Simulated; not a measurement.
# SrAl2S4 (Cccm): V_Sr, q = +1, part 2 of 2

One charge state (+1) of a vacancy in SrAl2S4 (Cccm), run in a cell of 56 host atoms with 1 Sr taken out.

Plane-wave PAW DFT, PBEsol; relaxation and single points of a defect supercell at fixed charge in a uniform background.

So far: Starting point; Relaxing the atoms, PBEsol.

## (3) Single point

Level of this step: plane-wave PAW DFT, PBEsol; single point of a charged defect supercell on the structure relaxed with PBEsol.

Defect states can disperse in a cell of this size, so the energy is taken again at a 2×2×2 shifted mesh, on the relaxed structure. This run also reports how far each state near the gap is spread, and the spin density at the nuclei.

The sampling is now a 2×2×2 shifted mesh.

File qp1_M1.point/input.yaml:

```yaml
crystal:
  checkpoint: "../qp1_M1.relax.run"
  host: checkpoint
total_charge: 1
basis:
  ecutwfc: 420
  xc_grid: 2
hamiltonian:
  xc: pbesol
kpoints:
  mp_grid: { grid: [2, 2, 2], shift: [0.5, 0.5, 0.5] }
magnetization:
  spin_polarized: true
  initial_magnetization: 1
  spin_locking: { lock_magnetization: hard }
scf:
  occupations: { method: fermi_dirac, width: 0.01 }
  max_iter: 100
output:
  forces: true
  eigenvalues: true
  charged_corrections:
    epsilon: [5.15, 4.65, 4.64]
    static_epsilon: [9.32, 8.46, 7.92]
    defect_position: [0.875, 0.375, 0.125]
  eigenstates: { localisation: true }
  populations: true
  efg: {}
checkpoint:
  read: "../qp1_M1.relax.run"
  write: "../qp1_M1.point.run"
  compress: false
  write_wavefunctions: false
  write_every: 100000
```

The run is started by

```bash
$ dft run input.yaml --threads 4 --pin off --max-ram 7536MiB --backend cpu --events-out ev --progress --plain --runs-dir out
```

Numbers of over 12 decimals in the logs are rounded to 6 here.

The program printed:

```text
[...]
crystal.checkpoint: the structure is that of <dir>, a `relax` run, at its step 5: its result, under pbesol at a charge of 1 e; 55 atoms read, 0 with a starting moment; crystal.structure_sha256 for this input is
Sr: output.efg is read without spin–orbit coupling, which moves field gradients at and beside such atoms by some per cent and up to a factor of two; PAW files take it under magnetization.noncollinear and magnetization.spin_orbit
[...]
Crystal: 55 atoms, lattice volume = 1277.713 Å³
Basis set: ecut = 420 eV, 24919 PW (Γ), exchange–correlation on 200×162×160 points (8 copies of the dense FFT grid, shifted against one another)
Bands: 210, of which v1, the nominal top of the filled ones, is band 155 counted from 1 (154 counted from 0)
Symmetry: 1 space group operations
[...]
k-points: 4 of 8 (time reversal used)
[...]
Stability of the state it starts from, as read at its close in the collinear treatment: not read negative (Ritz values of 1 − χ₀K, real part plus size of imaginary part, from 0.47 to 0.76, by its mixing steps under no symmetry); [...]
Starting moments: Σ|m| = 1 μB on 55 of 55 sites; this step starts from the density that it was given
[...]
iter 1 solved again at ethr=2.94e-5 eV; its pass at ethr=3.10e-3 eV (dr2=9.09e-2 eV) is discarded
SCF iter   1: F=—  HF=-61233.439806 eV  |F-HF|=—  |Δ(HF+E_count)|=         —  Δρ=1.30e-3 (↑1.26e-3 ↓1.30e-3)  dr2=9.21e-2  dr2_m=1.01e-2  M=1.000 μB ∫|m|=1.556 μB  β_m=0.30  ethr=2.94e-5  ⟨swp⟩=9.9  Hψ=13689  notcnv=0  defer=8
[...]
spin=Collinear: Kerker preconditioning applied to the charge; magnetization (m = ρ↑ − ρ↓) channel mixes plain (no charge-response kernel on spin).
SCF iter   2: F=—  HF=-61233.437146 eV  |F-HF|=—  |Δ(HF+E_count)|=   2.66e-3  Δρ=9.45e-4 (↑8.37e-4 ↓9.45e-4)  dr2=1.75e-2  dr2_m=7.25e-3  M=1.000 μB ∫|m|=1.453 μB  β_m=0.45  ethr=2.94e-5  ⟨swp⟩=1.5  Hψ=1812  notcnv=0  defer=6
[...]
SCF iter  19: F=-61233.453434 eV  HF=-61233.453434 eV  |F-HF|=4.17e-9  |Δ(HF+E_count)|=   4.95e-9  Δρ=2.69e-7 (↑2.69e-7 ↓2.00e-7)  dr2=1.15e-8  dr2_m=1.74e-10  M=1.000 μB ∫|m|=1.044 μB  ethr=2.90e-11  ⟨swp⟩=3.5  Hψ=4115  notcnv=0
SCF 1 converged in 19 iterations: F = -61233.453434 eV  dr2 = 1.15e-8
[...]
SCF converged after 19 iterations
[...]
Magnetization: 1.0000 μB (155.0000 up, 154.0000 down)
Absolute magnetization: 1.0435 μB (∫|ρ↑−ρ↓|, with the PAW one-centre terms)
[...]
Per-site moments (μB) at R_I (Å): [(0.00165199, 1.256352), (0.000278519, 1.269256), (0.00140444, 1.265338), [... 52 left out ...]
Free energy (F): -61233.453434 eV
[...]
Internal energy: -61233.442427 eV  (E = F + TS)
E sigma→0 (E₀):  -61233.447930 eV
Entropy (-TS):   -0.011007 eV (-0.200 meV/atom)
Fermi energy:    3.948107 (↑ 3.959521, ↓ 3.936694) eV
[...]
--- Forces (eV/Å), atoms counted from 1 ---
  atom   1  Sr    -0.02881589     0.02481244    -0.03528932
  atom   2  Sr     0.03399385     0.00898676    -0.02564913
  [... 11 atoms left out ...]
  atom  14  Al     0.05810095    -0.00551334    -0.01379245
  [... 4 atoms left out ...]
  atom  19  Al     0.03002651     0.03037011     0.00858443
  [... 6 atoms left out ...]
  atom  26  S      0.00466290     0.00632013     0.01791097
  [... 3 atoms left out ...]
  atom  30  S     -0.01801393    -0.02512726     0.00358719
  [... 3 atoms left out ...]
  atom  34  S      0.00692756    -0.01277582    -0.00424142
  [... 2 atoms left out ...]
  atom  37  S      0.00160430     0.03835682     0.01212157
  [... 4 atoms left out ...]
  atom  42  S      0.01482550     0.01222430     0.04460764
  atom  43  S     -0.02728909    -0.04169639     0.00159382
  atom  44  S      0.01417849    -0.00534623     0.00500157
  [... 1 atom left out ...]
  atom  46  S     -0.01144229     0.00849989     0.00293478
  [... 9 atoms left out ...]
  max |Σ_I F_I| component: 4.38e-5 eV/Å
--- PAW observables at the nuclei: V_zz in 10²¹ V/m², potentials from the cell's mean, atoms counted from 1 ---
  [... 26 lines on atoms farther from the defect left out ...]
  atom  14  Al V_zz =    -1.327727   η = 0.1314   by run symmetry: allowed
            electrostatic potential = -1226.132589 V   contact ρ = 10041.453612 e/Å³   contact ρ_s (e/Å³): all electrons -0.026731, valence -0.026603
  [... 8 lines on atoms farther from the defect left out ...]
  atom  19  Al V_zz =    -1.341952   η = 0.0985   by run symmetry: allowed
[...]
atom  26  S  V_zz =    -3.117146   η = 0.3928   by run symmetry: allowed
[...]
atom  30  S  V_zz =    -3.799650   η = 0.1602   by run symmetry: allowed
[...]
atom  34  S  V_zz =    -3.892724   η = 0.1828   by run symmetry: allowed
[...]
atom  37  S  V_zz =    -3.077884   η = 0.3395   by run symmetry: allowed
[...]
atom  42  S  V_zz =    -1.974211   η = 0.7697   by run symmetry: allowed
[...]
atom  43  S  V_zz =    -3.311813   η = 0.1947   by run symmetry: allowed
[...]
atom  44  S  V_zz =    -3.263957   η = 0.3296   by run symmetry: allowed
[...]
atom  46  S  V_zz =    -2.079737   η = 0.1308   by run symmetry: allowed
[...]
F Makov-Payne    = n/a  (the rows are of the electrons' constant alone; dft place-levels tells what screens the charge)
[...]
--- Band table (eV; the first three rows and the last of 8) ---
[...]
[... further k-points left out ...]
--- Löwdin populations: 55 sites ---
  site symbol       q [e]    m [muB]
     0     Sr      8.3230     0.0000
     1     Sr      8.3149     0.0000
  [... 11 atoms left out ...]
    13     Al      2.4095    -0.0031
  [... 4 atoms left out ...]
    18     Al      2.4117    -0.0031
  [... 6 atoms left out ...]
    25      S      6.3985     0.0765
  [... 3 atoms left out ...]
    29      S      6.3998     0.0778
  [... 3 atoms left out ...]
    33      S      6.4020     0.0644
  [... 2 atoms left out ...]
    36      S      6.3961     0.0523
  [... 4 atoms left out ...]
    41      S      6.3907     0.0765
    42      S      6.4043     0.0622
    43      S      6.4078     0.0434
  [... 1 atom left out ...]
    45      S      6.3880     0.0880
  [... 9 atoms left out ...]
  spilling = 0.012186 (of n_electrons = 309.000000)
```

It took 4.1 min on 4 threads of Arm Neoverse V1, shared host; peak memory 5.4 GiB; 15 min of CPU time.

In the SCF lines HF is the Harris–Foulkes energy and dr2 the Hartree energy of the density residual, in eV; the loop may stop once dr2 is under the threshold and the program's other checks hold. Hψ counts applications of the Hamiltonian.

Under PBEsol at a 2×2×2 shifted mesh the largest force component on this structure is 0.09 eV/Å.

States next to the filling edge at the first k-point, on the run's own zero (eigenstates.tsv). The participation number counts the atoms that a state is spread over, of 55; bands count from 0.

| spin | band | energy (eV) | occupation | participation | largest share on | share |
| --- | --- | --- | --- | --- | --- | --- |
| down | 147 | 3.604 | 1.00 | 31.5 | S43 | 0.07 |
| down | 148 | 3.671 | 1.00 | 26.2 | S43 | 0.09 |
| down | 149 | 3.690 | 1.00 | 19.6 | S42 | 0.13 |
| down | 150 | 3.737 | 1.00 | 17.3 | S30 | 0.13 |
| down | 151 | 3.881 | 1.00 | 33.7 | S26 | 0.07 |
| down | 152 | 3.928 | 0.71 | 34.7 | S44 | 0.06 |
| down | 153 | 3.969 | 0.04 | 33.3 | S34 | 0.06 |
| down | 154 | 4.022 | 0.00 | 18.9 | S37 | 0.13 |
| down | 155 | 4.064 | 0.00 | 19.8 | S42 | 0.11 |
| down | 156 | 8.119 | 0.00 | 36.6 | Sr5 | 0.07 |
| down | 157 | 8.194 | 0.00 | 34.8 | Sr4 | 0.07 |
| up | 148 | 3.625 | 1.00 | 22.1 | S46 | 0.12 |
| up | 149 | 3.642 | 1.00 | 20.9 | S42 | 0.14 |
| up | 150 | 3.681 | 1.00 | 19.4 | S30 | 0.11 |
| up | 151 | 3.846 | 1.00 | 34.8 | S26 | 0.06 |
| up | 152 | 3.895 | 1.00 | 35.0 | S44 | 0.06 |
| up | 153 | 3.926 | 0.97 | 33.9 | S34 | 0.06 |
| up | 154 | 3.973 | 0.20 | 22.1 | S37 | 0.12 |
| up | 155 | 4.003 | 0.01 | 24.4 | S42 | 0.09 |
| up | 156 | 8.113 | 0.00 | 36.6 | Sr5 | 0.07 |
| up | 157 | 8.188 | 0.00 | 35.0 | Sr4 | 0.07 |
| up | 158 | 8.230 | 0.00 | 40.8 | Al17 | 0.05 |

Valence electrons by atom (Löwdin), nearest atoms first, with the excess over far atoms of the same element, which can also hold differences between inequivalent host sites (the log counts sites from 0):

| atom | distance from the centre (Å) | electrons | excess |
| --- | --- | --- | --- |
| S34 | 3.07 | 6.402 | -0.131 |
| S30 | 3.08 | 6.400 | -0.133 |
| S37 | 3.11 | 6.396 | -0.137 |
| S26 | 3.11 | 6.399 | -0.135 |
| S44 | 3.12 | 6.408 | -0.126 |
| S43 | 3.12 | 6.404 | -0.129 |
| S42 | 3.14 | 6.391 | -0.143 |
| S46 | 3.16 | 6.388 | -0.145 |

The largest moments in the atoms' spheres: S46 0.05, S30 0.04, S42 0.04, S26 0.04, S34 0.04, S43 0.03 μB.

Isotropic hyperfine couplings from the contact spin densities (Fermi contact term with core polarisation, no dipolar part), the largest:

| atom | isotope | distance from the centre (Å) | contact spin density (e/Å³) | A (MHz) |
| --- | --- | --- | --- | --- |
| Al10 | 27Al | 3.69 | -0.0333 | -5.8 |
| Al19 | 27Al | 3.63 | -0.0331 | -5.7 |
| Al20 | 27Al | 3.68 | -0.0303 | -5.2 |
| Al14 | 27Al | 3.61 | -0.0267 | -4.6 |
| Al11 | 27Al | 4.63 | -0.0244 | -4.2 |
| Al15 | 27Al | 4.67 | -0.0243 | -4.2 |
| Al21 | 27Al | 4.63 | -0.0241 | -4.2 |
| Al18 | 27Al | 4.65 | -0.0240 | -4.2 |
| Al22 | 27Al | 4.63 | -0.0239 | -4.1 |
| Al12 | 27Al | 4.65 | -0.0231 | -4.0 |

From the caveats of place-levels on the PBEsol run of this state at a 2×2×2 shifted mesh, each cut to its opening words:

- charge +1 (1 μB): it parts from the run at its places by a charge that spreads by about 3.1 Å along one vector (1.6 Å or more is wide), by its potential at epsilon [5.15, 4.65, [...]
- charge +1 (1 μB): a band-filling correction moves a carrier to the host's band edge, which changes its energy by -0.164 eV
- charge +1 (1 μB): its alignment with the host at atomic sites is doubtful: the mean over the far sites moves by +0.0680 eV from their farther parts to their nearer, more than [...]
- charge +1 (1 μB): its displacements don't fall off away from the defect: farther atoms stand 0.017 Å off the host's places
- charge +1 (1 μB): its moments are held at its close (magnetization.spin_locking), by a field of 0.011 eV a Bohr magneton, and its energy and levels are of the state that this [...]

## (4) Results

| Quantity | Value |
| --- | --- |
| charge | +1 |
| total moment | 1.00 μB, locked in the input |
| energy gained in the first finished relaxation of this state as set up | 0.77 eV, from the randomly displaced start |
| largest displacement from the ideal sites | 0.15 Å |
| atoms nearest to the centre | S 3.07, S 3.08, S 3.11, S 3.11, S 3.12, S 3.12, S 3.14, S 3.16 Å |
| states at the filling edge | filled in part |
| largest moment in an atom's sphere | 0.05 μB on S46 |

At charge +1 the cell relaxes by 0.77 eV from its start (a figure that depends in part on that start) in its first finished relaxation; after the last one (PBEsol) atoms stand up to 0.15 Å from the ideal sites. place-levels (PBEsol) holds charge +1 at 1 μB (lowest) and 3 μB (0.04 eV over the lowest), and puts (+1/0) at 0.00 eV (with band filling) above the valence top, with a gap of 3.80 eV. The energy fell by 0.773 eV from the randomly displaced start; against the sites as typed, Al14 ends farthest off, by 0.15 Å, once the mean shift is taken out. Against a neutral run at the same places, place-levels reads the difference in charge as wide (3.13 Å where it is widest against the cell, wide from 1.60 Å); the carrier so read can be that of either run. Under PBEsol at a 2×2×2 shifted mesh, some levels at the filling edge are filled in part, under a smearing of 0.01 eV. Under PBEsol at a 2×2×2 shifted mesh, the place-levels run that reads this state adds a band-filling term of -0.16 eV, which it does where it finds carriers beyond a band edge of the host. Under PBEsol the spin or a carrier reads as spread out; as far as it is, those hyperfine couplings shrink as the cell grows and aren't those of a centre alone. What this leaves open: PBEsol makes the gap too small and tends to spread out bound carriers.

[Logs are printed without paths, hosts, clocks, repeated set-up lines and the standing remarks that a program may print on its own settings, such as how far it seeks lower states.]

[Hosts, paths, dates, database ids (printed as entryN), source tags and the programs' standing remarks are cut or masked in the printed files.]

[A defect's name tells the site on which it was built; relaxed atoms can leave that site.]

[For some hosts the program warned that the k-mesh of the response run may be too coarse for force constants and the static dielectric constant; such warnings are not shown here.]
